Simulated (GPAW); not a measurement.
**Cost against accuracy in the optics of PbI2**

Settings are changed, step by step, from a base run on PbI2.

Main program and level: GPAW 26.7.0; DFT, LDA, plane-wave PAW (GPAW data sets), scalar-relativistic, RPA, optical limit.

This is a report of a sequence of runs, with most program output left out.

## 1. The structure

The structure is trigonal, space group P-3m1 (No. 164). Conventional cell: a = 4.555 Å, b = 4.555 Å, c = 6.977 Å, α = 90.00°, β = 90.00°, γ = 120.00°. Nearest to Pb lie 6 I at 3.21 Å. Nearest to I lie 3 Pb at 3.21 Å. Farther neighbours and most contacts between anions are not listed.

Structure file:

```cif
data_structure
_symmetry_space_group_name_H-M 'P 1'
_symmetry_Int_Tables_number 1
_cell_length_a 4.5550
_cell_length_b 4.5550
_cell_length_c 6.9770
_cell_angle_alpha 90.000
_cell_angle_beta 90.000
_cell_angle_gamma 120.000
_cell_volume 125.36
loop_
_atom_site_label
_atom_site_type_symbol
_atom_site_fract_x
_atom_site_fract_y
_atom_site_fract_z
_atom_site_occupancy
Pb1 Pb 0.00000 0.00000 0.00000 1
I2 I 0.66667 0.33333 0.73500 1
I3 I 0.33333 0.66667 0.26500 1
```

## 2. Ground state

The self-consistent density comes first; it also tells whether there is a gap, which decides the occupations and the need for a Drude term.

This step: DFT, LDA, plane-wave PAW (GPAW data sets), scalar-relativistic, ground state (GPAW 26.7.0).

Contents of gs.py:

```python
from ase import Atoms
from ase.dft.bandgap import bandgap
from gpaw import GPAW, PW, FermiDirac

atoms = Atoms(['Pb', 'I', 'I'],
              cell=[[4.554999999978, 0.000000000000, 0.000000000000],
                    [-2.277499999989, 3.944745714219, 0.000000000000],
                    [0.000000000000, 0.000000000000, 6.977000000000]],
              scaled_positions=[[0.000000000000, 0.000000000000, 0.000000000000],
                                [0.666666666667, 0.333333333333, 0.735000000000],
                                [0.333333333333, 0.666666666667, 0.265000000000]],
              pbc=[True, True, True])
atoms.calc = GPAW(mode=PW(500), xc='LDA', kpts={'size': (6, 6, 4), 'gamma': True},
                  occupations=FermiDirac(0.05), maxiter=150, txt='gs.txt')
print('energy (eV)', atoms.get_potential_energy())
print('Fermi level (eV)', atoms.calc.get_fermi_level())
print('valence electrons', atoms.calc.get_number_of_electrons())
print('gap (eV)', bandgap(atoms.calc, output=None)[0])
print('direct gap (eV)', bandgap(atoms.calc, direct=True, output=None)[0])
atoms.calc.write('gs.gpw')
```

Launch:

```console
OMP_NUM_THREADS=1 python gs.py
```

The job ended after 14 s (1 thread of Arm Neoverse V2, shared host; peak memory 0.18 GiB).

Numbers from this step:

```
energy                 : -10.26 eV
Fermi energy           : 3.481 eV
gap on the k-mesh      : 2.019 eV
direct gap on the mesh : 2.019 eV
electrons              : 28
```

There is a gap, 2.02 eV on this mesh (points off the mesh can give less), so no carriers' term is needed.

## 3. Bands for the response

The response needs many more empty bands than the density does.

This step: DFT, LDA, plane-wave PAW (GPAW data sets), scalar-relativistic, bands at fixed density (GPAW 26.7.0).

Contents of nscf.py:

```python
from ase.dft.bandgap import bandgap
from gpaw import GPAW, FermiDirac

calc = GPAW('gs.gpw').fixed_density(kpts={'size': (12, 12, 6), 'gamma': True}, nbands=78, convergence={'bands': 72},
                                    occupations=FermiDirac(0.001), txt='nscf.txt')
print('gap (eV)', bandgap(calc, output=None)[0])
print('direct gap (eV)', bandgap(calc, direct=True, output=None)[0])
print('top band over the Fermi level (eV)', min(calc.get_eigenvalues(kpt=k)[71] for k in range(len(calc.get_ibz_k_points()))) - calc.get_fermi_level())
calc.write('full.gpw', mode='all')
```

Launch:

```console
OMP_NUM_THREADS=1 python nscf.py
```

Run time: 12 min. Hardware: 1 thread; peak memory 0.63 GiB.

## 4. Dielectric function, RPA

Local fields let the induced charge screen the field inside the cell, which as a rule lowers ε, most along directions where the density is uneven.

This step: DFT, LDA, plane-wave PAW (GPAW data sets), scalar-relativistic, RPA, optical limit (GPAW 26.7.0).

Contents of df.py:

```python
from gpaw.response.df import DielectricFunction

df = DielectricFunction('full.gpw', frequencies={'type': 'nonlinear', 'domega0': 0.03, 'omega2': 8},
                        ecut=80,
                        eta=0.1,
                        nbands=72,
                        txt='df.txt')
for direction in ['x', 'z']:
    df.get_dielectric_function(xc='RPA', direction=direction, filename=f'df_{direction}.csv')
```

Launch:

```console
OMP_NUM_THREADS=1 python df.py
```

Elapsed: 79 s, on 1 thread; peak memory 1.1 GiB.

Numbers from this step:

```
electronic dielectric constant ε∞, mean over x, y and z (by symmetry where fewer were run) : 6.033
main peak of Im epsilon, first axis                                                        : 3.862 eV
```

The Im ε has structure finer than the step of the table below, so its rows give means over 0.5 eV, whole bins alone (the curve runs from 0 to 15.0 eV). Peaks (eV: height): E ∥ x 3.85: 14.2, 7.67: 3.32; E ∥ z 4.16: 6.35, 6.44: 7.51, 7.79: 3.99.

Values under the direct gap are tails of Lorentzian lines. The Im ε by photon energy; means over each step:

```
photon energy (eV)   E ∥ x   E ∥ z
               0.5  0.0339  0.0162
               1.0  0.0766  0.0361
               1.5   0.145  0.0683
               2.0   0.305   0.182
               2.5    1.19   0.555
               3.0    5.36    1.53
               3.5    12.5    3.63
               4.0    13.9    5.73
               4.5    10.4    5.87
               5.0    6.31    4.93
               5.5    3.49    4.51
               6.0    2.14    4.72
               6.5    1.48    6.59
               7.0    1.56    3.06
               7.5    2.90    2.78
               8.0    2.58    3.46
               8.5    2.07    3.26
               9.0    1.95    2.68
               9.5    1.69    2.30
              10.0    1.59    2.02
              10.5    1.49    1.89
              11.0    1.41    1.62
              11.5    1.51    1.34
              12.0    1.67    1.44
              12.5    1.13    1.45
              13.0   0.795   0.933
              13.5   0.623   0.670
              14.0   0.514   0.551
              14.5   0.473   0.451
```

## 5. Fewer bands

Transitions reach only as high as the empty bands summed, and the bands left out also lower the static response.

df.py: that of step 4 with these lines changed.

```diff
@@ -5,5 +5,5 @@
                         eta=0.1,
-                        nbands=72,
+                        nbands=33,
                         txt='df.txt')
-for direction in ['x', 'z']:
+for direction in ['x']:
     df.get_dielectric_function(xc='RPA', direction=direction, filename=f'df_{direction}.csv')
```

Launch:

```console
OMP_NUM_THREADS=1 python df.py
```

The job ended after 36 s (1 thread; peak memory 0.96 GiB).

This step gave:

```
electronic dielectric constant ε∞ along x : 6.577
main peak of Im epsilon, first axis       : 3.865 eV
```

The runs together. Im ε against photon energy; read off at these points:

| photon energy (eV) | base run | fewer bands |
| --- | --- | --- |
| 0.00 | 0 | 0 |
| 0.50 | 0.0336 | 0.0332 |
| 1.00 | 0.0756 | 0.0749 |
| 1.50 | 0.142 | 0.141 |
| 2.00 | 0.287 | 0.284 |
| 2.50 | 0.964 | 0.951 |
| 3.00 | 5.13 | 5.05 |
| 3.50 | 12.9 | 12.7 |
| 3.85 | 14.2 | 14.0 |
| 4.00 | 13.7 | 13.5 |
| 4.50 | 10.7 | 10.8 |
| 5.00 | 6.42 | 6.56 |
| 5.50 | 3.40 | 3.53 |
| 6.00 | 2.30 | 2.36 |
| 6.50 | 1.53 | 1.51 |
| 7.00 | 1.44 | 1.40 |
| 7.50 | 2.97 | 2.86 |
| 7.67 | 3.32 | 3.25 |
| 8.00 | 2.53 | 2.52 |
| 8.50 | 2.06 | 2.04 |
| 9.00 | 1.94 | 1.95 |
| 9.50 | 1.65 | 1.66 |
| 10.00 | 1.56 | 1.58 |
| 10.50 | 1.48 | 1.52 |
| 11.00 | 1.40 | - |
| 11.50 | 1.51 | - |
| 12.00 | 1.69 | - |
| 12.50 | 1.08 | - |
| 13.00 | 0.837 | - |
| 13.50 | 0.624 | - |
| 14.00 | 0.506 | - |
| 14.50 | 0.465 | - |

ε∞ along x goes from 6.62 to 6.58 and the main peak hardly moves (3.862 to 3.865 eV), at about the same cost with the bands' step included (this step alone took 36 s, against 79 s). The two runs hold different numbers of directions, so their times don't compare closely.

## 6. Scissors of 1 eV

A scissors shift moves all empty bands up rigidly, as a cheap stand-in for the quasiparticle correction.

df.py: that of step 5 with these lines changed.

```diff
@@ -5,3 +5,4 @@
                         eta=0.1,
-                        nbands=33,
+                        nbands=72,
+                        eshift=1,
                         txt='df.txt')
```

Launch:

```console
OMP_NUM_THREADS=1 python df.py
```

Elapsed: 72 s, on 1 thread; peak memory 1.1 GiB.

Read-outs, printed or worked out from the files:

| Property | Result |
| --- | --- |
| electronic dielectric constant ε∞ along x | 5.633 |
| main peak of Im epsilon, first axis | 4.861 eV |

The runs together. Im ε against photon energy; read off at these points:

| photon energy (eV) | base run | scissors of 1 eV |
| --- | --- | --- |
| 0.00 | 0 | 0 |
| 0.50 | 0.0336 | 0.0165 |
| 1.00 | 0.0756 | 0.0354 |
| 1.50 | 0.142 | 0.0598 |
| 2.00 | 0.287 | 0.0959 |
| 2.50 | 0.964 | 0.159 |
| 3.00 | 5.13 | 0.301 |
| 3.50 | 12.9 | 0.981 |
| 3.85 | 14.2 | 3.35 |
| 4.00 | 13.7 | 5.16 |
| 4.50 | 10.7 | 13.0 |
| 4.84 | 7.47 | 14.3 |
| 5.00 | 6.42 | 13.8 |
| 5.50 | 3.40 | 10.8 |
| 6.00 | 2.30 | 6.51 |
| 6.50 | 1.53 | 3.47 |
| 7.00 | 1.44 | 2.33 |
| 7.50 | 2.97 | 1.54 |
| 7.67 | 3.32 | 1.43 |
| 8.00 | 2.53 | 1.46 |
| 8.50 | 2.06 | 2.99 |
| 9.00 | 1.94 | 2.55 |
| 9.50 | 1.65 | 2.06 |
| 10.00 | 1.56 | 1.97 |
| 10.50 | 1.48 | 1.67 |
| 11.00 | 1.40 | 1.58 |
| 11.50 | 1.51 | 1.51 |
| 12.00 | 1.69 | 1.42 |
| 12.50 | 1.08 | 1.53 |
| 13.00 | 0.837 | 1.71 |
| 13.50 | 0.624 | 1.11 |
| 14.00 | 0.506 | 0.849 |
| 14.50 | 0.465 | 0.638 |

ε∞ along x goes from 6.62 to 5.63 and the main peak goes from 3.86 to 4.86 eV, at about the same cost with the bands' step included (this step alone took 72 s, against 79 s). The two runs hold different numbers of directions, so their times don't compare closely.

## 7. Long-range kernel, α = 0.1 with scissors of 1 eV

A model kernel that shifts strength to the edge, as excitons do.

This step: DFT, LDA, plane-wave PAW (GPAW data sets), scalar-relativistic, linear-response TDDFT with the long-range kernel, α = 0.1, optical limit (GPAW 26.7.0).

df.py: that of step 6 with these lines changed.

```diff
@@ -9,2 +9,2 @@
 for direction in ['x']:
-    df.get_dielectric_function(xc='RPA', direction=direction, filename=f'df_{direction}.csv')
+    df.get_dielectric_function(xc='LR0.1', direction=direction, filename=f'df_{direction}.csv')
```

Launch:

```console
OMP_NUM_THREADS=1 python df.py
```

The job ended after 71 s (1 thread; peak memory 1.1 GiB).

Read-outs, printed or worked out from the files:

| Quantity | Value |
| --- | --- |
| electronic dielectric constant ε∞ along x | 5.815 |
| main peak of Im epsilon, first axis | 4.816 eV |

The runs together. The Im ε by photon energy; read off at these points:

| photon energy (eV) | base run | long-range kernel, α = 0.1 with scissors of 1 eV |
| --- | --- | --- |
| 0.00 | 0 | 0 |
| 0.50 | 0.0336 | 0.0179 |
| 1.00 | 0.0756 | 0.0383 |
| 1.50 | 0.142 | 0.0650 |
| 2.00 | 0.287 | 0.105 |
| 2.50 | 0.964 | 0.175 |
| 3.00 | 5.13 | 0.339 |
| 3.50 | 12.9 | 1.15 |
| 3.85 | 14.2 | 4.07 |
| 4.00 | 13.7 | 6.32 |
| 4.50 | 10.7 | 14.7 |
| 4.79 | 7.61 | 15.1 |
| 5.00 | 6.42 | 14.1 |
| 5.50 | 3.40 | 10.0 |
| 6.00 | 2.30 | 6.02 |
| 6.50 | 1.53 | 3.24 |
| 7.00 | 1.44 | 2.23 |
| 7.50 | 2.97 | 1.51 |
| 7.67 | 3.32 | 1.40 |
| 8.00 | 2.53 | 1.45 |
| 8.50 | 2.06 | 2.99 |
| 9.00 | 1.94 | 2.51 |
| 9.50 | 1.65 | 2.03 |
| 10.00 | 1.56 | 1.93 |
| 10.50 | 1.48 | 1.65 |
| 11.00 | 1.40 | 1.56 |
| 11.50 | 1.51 | 1.49 |
| 12.00 | 1.69 | 1.40 |
| 12.50 | 1.08 | 1.52 |
| 13.00 | 0.837 | 1.69 |
| 13.50 | 0.624 | 1.08 |
| 14.00 | 0.506 | 0.831 |
| 14.50 | 0.465 | 0.626 |

ε∞ along x goes from 6.62 to 5.82 and the main peak goes from 3.86 to 4.82 eV, at about the same cost with the bands' step included (this step alone took 71 s, against 79 s). Kernel and scissors change together here, so their effects are mixed. The two runs hold different numbers of directions, so their times don't compare closely.

## 8. Bootstrap kernel with scissors of 1 eV

A long-range kernel whose strength is iterated with ε.

This step: DFT, LDA, plane-wave PAW (GPAW data sets), scalar-relativistic, linear-response TDDFT with the bootstrap kernel, optical limit (GPAW 26.7.0).

df.py: that of step 7 with these lines changed.

```diff
@@ -9,2 +9,2 @@
 for direction in ['x']:
-    df.get_dielectric_function(xc='LR0.1', direction=direction, filename=f'df_{direction}.csv')
+    df.get_dielectric_function(xc='Bootstrap', direction=direction, filename=f'df_{direction}.csv')
```

Launch:

```console
OMP_NUM_THREADS=1 python df.py
```

Elapsed: 72 s, on 1 thread; peak memory 1.1 GiB.

This step gave:

```
electronic dielectric constant ε∞ along x : 6.365
main peak of Im epsilon, first axis       : 4.361 eV
```

The runs together. Im ε against photon energy; read off at these points:

```csv
photon energy (eV),base run,bootstrap kernel with scissors of 1 eV
0.00,0,0
0.50,0.0336,0.0222
1.00,0.0756,0.0479
1.50,0.142,0.0822
2.00,0.287,0.135
2.50,0.964,0.233
3.00,5.13,0.479
3.50,12.9,1.85
3.85,14.2,7.49
4.00,13.7,11.7
4.38,11.9,20.7
4.50,10.7,18.1
5.00,6.42,13.2
5.50,3.40,7.92
6.00,2.30,4.88
6.50,1.53,2.73
7.00,1.44,1.99
7.50,2.97,1.42
7.67,3.32,1.34
8.00,2.53,1.44
8.50,2.06,3.00
9.00,1.94,2.39
9.50,1.65,1.95
10.00,1.56,1.85
10.50,1.48,1.59
11.00,1.40,1.50
11.50,1.51,1.43
12.00,1.69,1.36
12.50,1.08,1.47
13.00,0.837,1.62
13.50,0.624,1.00
14.00,0.506,0.788
14.50,0.465,0.598
```

ε∞ along x goes from 6.62 to 6.37 and the main peak goes from 3.86 to 4.36 eV, at about the same cost with the bands' step included (this step alone took 72 s, against 79 s). Kernel and scissors change together here, so their effects are mixed. The two runs hold different numbers of directions, so their times don't compare closely.

## 9. Coarser mesh, 6×6×6

The spectrum is a sum over the zone, so the mesh is the first thing to converge.

This step: DFT, LDA, plane-wave PAW (GPAW data sets), scalar-relativistic, bands at fixed density (GPAW 26.7.0).

nscf.py: that of step 3 with these lines changed.

```diff
@@ -3,3 +3,3 @@
 
-calc = GPAW('gs.gpw').fixed_density(kpts={'size': (12, 12, 6), 'gamma': True}, nbands=78, convergence={'bands': 72},
+calc = GPAW('gs.gpw').fixed_density(kpts={'size': (6, 6, 6), 'gamma': True}, nbands=78, convergence={'bands': 72},
                                     occupations=FermiDirac(0.001), txt='nscf.txt')
```

Launch:

```console
OMP_NUM_THREADS=1 python nscf.py
```

Elapsed: 4.3 min, on 1 thread; peak memory 0.33 GiB.

Against step 3 (now k-mesh 6×6×6), the gap on the k-mesh stays at 2.02 eV.

## 10. Dielectric function on the coarser mesh, 6×6×6

This step: DFT, LDA, plane-wave PAW (GPAW data sets), scalar-relativistic, RPA, optical limit (GPAW 26.7.0).

Contents of df.py:

```python
from gpaw.response.df import DielectricFunction

df = DielectricFunction('full.gpw', frequencies={'type': 'nonlinear', 'domega0': 0.03, 'omega2': 8},
                        ecut=80,
                        eta=0.1,
                        nbands=72,
                        txt='df.txt')
for direction in ['x']:
    df.get_dielectric_function(xc='RPA', direction=direction, filename=f'df_{direction}.csv')
```

Launch:

```console
OMP_NUM_THREADS=1 python df.py
```

Run time: 30 s. Hardware: 1 thread; peak memory 1.1 GiB.

This step gave:

| Quantity | Value |
| --- | --- |
| electronic dielectric constant ε∞ along x | 6.668 |

The sum runs over mesh points 0.27 Å⁻¹ apart with no interpolation, so peaks are partly noise of the mesh and static values carry its error.

The Im ε has structure finer than the step of the table below, so its rows give means over 0.5 eV, whole bins alone (the curve runs from 0 to 15.0 eV). Peaks (eV: height): base run 3.85: 14.2, 7.67: 3.32; dielectric function on the coarser mesh, 6×6×6 3.43: 15.7, 3.81: 14.6, 7.73: 3.54.

The runs together. Im ε against photon energy; means over each step:

| photon energy (eV) | base run | dielectric function on the coarser mesh, 6×6×6 |
| --- | --- | --- |
| 0.5 | 0.0339 | 0.0346 |
| 1.0 | 0.0766 | 0.0784 |
| 1.5 | 0.145 | 0.149 |
| 2.0 | 0.305 | 0.309 |
| 2.5 | 1.19 | 1.38 |
| 3.0 | 5.36 | 5.19 |
| 3.5 | 12.5 | 13.6 |
| 4.0 | 13.9 | 12.8 |
| 4.5 | 10.4 | 10.4 |
| 5.0 | 6.31 | 6.41 |
| 5.5 | 3.49 | 3.72 |
| 6.0 | 2.14 | 2.17 |
| 6.5 | 1.48 | 1.42 |
| 7.0 | 1.56 | 1.45 |
| 7.5 | 2.90 | 2.86 |
| 8.0 | 2.58 | 2.59 |
| 8.5 | 2.07 | 2.14 |
| 9.0 | 1.95 | 2.08 |
| 9.5 | 1.69 | 1.56 |
| 10.0 | 1.59 | 1.56 |
| 10.5 | 1.49 | 1.48 |
| 11.0 | 1.41 | 1.44 |
| 11.5 | 1.51 | 1.47 |
| 12.0 | 1.67 | 1.69 |
| 12.5 | 1.13 | 1.14 |
| 13.0 | 0.795 | 0.821 |
| 13.5 | 0.623 | 0.620 |
| 14.0 | 0.514 | 0.481 |
| 14.5 | 0.473 | 0.475 |

ε∞ along x goes from 6.62 to 6.67, in 35 % of the base run's time with the bands' step included (this step alone took 30 s, against 79 s). The two runs hold different numbers of directions, so their times don't compare closely.

## 11. Runs side by side

Times include the step that made the bands; memory is that of the last step alone.

Times are for 1 thread of Arm Neoverse V2, shared host. The runs compared:

```csv
no.,run,electronic dielectric constant ε∞ along x,time,memory (GiB)
1,"dielectric function, RPA",6.617,13 min,1.1
2,fewer bands,6.577,13 min,0.96
3,scissors of 1 eV,5.633,13 min,1.1
4,"long-range kernel, α = 0.1 with scissors of 1 eV",5.815,13 min,1.1
5,bootstrap kernel with scissors of 1 eV,6.365,13 min,1.1
6,"dielectric function on the coarser mesh, 6×6×6 (k not converged)",6.668,4.8 min,1.1
```

## 12. What came out

* electronic dielectric constant ε∞, mean over x, y and z (by symmetry where fewer were run) (RPA): 6.03
* main peak of Im epsilon, first axis: 3.86 eV

**Reading.** ε∞ moves most in “scissors of 1 eV, E ∥ x” (-15 %), “long-range kernel, α = 0.1 with scissors of 1 eV, E ∥ x” (-12 %) and “bootstrap kernel with scissors of 1 eV, E ∥ x” (-4 %). It changes by under 1 % in “dielectric function on the coarser mesh, 6×6×6, E ∥ x” and “fewer bands, E ∥ x”. On the mesh the gap is 2.02 eV and the least direct gap 2.02 eV. Across the runs of step 11 the electronic dielectric constant ε∞ along x runs from 5.63 (scissors of 1 eV) to 6.67 (dielectric function on the coarser mesh, 6×6×6 (k not converged)), while the wall time spans a factor of 2.8. In the base spectrum excitons and phonon-assisted transitions are missing; LDA gaps are as a rule too small, which pulls the onset down and ε∞ up, while the missing spin-orbit coupling works the other way with such heavy atoms. Long-range and bootstrap kernels model the attraction of electron and hole only roughly. Spin-orbit coupling is left out although heavy atoms are present. The sum runs over mesh points, so small or evenly spaced maxima can still be ripples of the mesh.

[Machine, clock and banner lines and Python warnings are left out of the logs.]

[Logs are printed without paths, hosts, clocks, repeated set-up lines and the standing remarks that a program may print on its own settings, such as how far it seeks lower states.]

[Hosts, paths, dates, database ids (printed as entryN), source tags and the programs' standing remarks are cut or masked in the printed files.]
